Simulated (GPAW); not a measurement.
Computed results, one entry a study.

### Na on a Li site in LiC: the Na K absorption edge

The cell holds 24 atoms: 12 C, 1 Na and 11 Li. Its edges and angles: a = 6.575 Å, b = 6.575 Å, c = 7.271 Å, α = 93.7°, β = 86.3°, γ = 67.1°. It derives from LiC. Na on a Li site, neutral, in a 24-site supercell of LiC, atoms relaxed.

* method: X-ray absorption from dipole matrix elements to empty bands, plane-wave PAW LDA (and 2 further levels or steps)
* program: GPAW 26.7.0
* settings of one run: absorber element Na, edge K, core hole XCH, cutoff 450 eV, 2×2×2 k-mesh, smearing width 0.04 eV, charge keyword -1 e, hole distance 6.575 Å, k mesh spectrum 3×3×2, empty bands 135, core width tabulated 0.3 eV
* cost: 7 runs, 9.5 min in all on 4 MPI ranks of Arm Neoverse V1, shared host (the runs of this entry)
* notes: The mesh is coarse (0.44 Å⁻¹ between points), so small maxima may be mesh ripples.
* absorber and edge: Na K, atom 13 of the ground-state input (counted from 1)
* surroundings: 2 C at 2.39 Å, 2 C at 2.49 Å, 2 C at 2.50 Å and 1 Li at 2.68 Å (7-fold; the defect atom itself)
* highest intensity below 16 eV: 12.8 eV above the zero, height 1.62
* photon energy of the zero, with the added terms: 1064.1 eV (raw 1076.0 eV; LDA puts this hole about 6 eV below PBE, itself good to a few eV)

The Na K edge of atom 13, with 2 C at 2.39 Å, 2 C at 2.49 Å, 2 C at 2.50 Å and 1 Li at 2.68 Å (7-fold; the defect atom itself), has its highest intensity of the first 16 eV at 12.8 eV above the zero, near 1077 eV in photon energy (LDA puts this hole about 6 eV below PBE, itself good to a few eV), 1.6 times the mean level of the first 20 eV (Gaussian full width 0.9 eV up to 4 eV, rising linearly to 3.5 eV at 25 eV). The C K spectra of the 2 sites differ in shape by up to 10 % r.m.s. after the best shift, and their zeros spread over 0.03 eV.

[Hosts, paths, dates, database ids (printed as entryN), source tags and the programs' standing remarks are cut or masked in the printed files.]

[Lists of maxima count a maximum above −3 eV only where it reaches 4 % of the highest in the window and stands out from its surroundings by 2 % of it (1.5 % where it reaches 55 %); shoulders and weaker maxima are passed over, and of the rest the first, up to two pre-edge ones and the few strongest are named.]
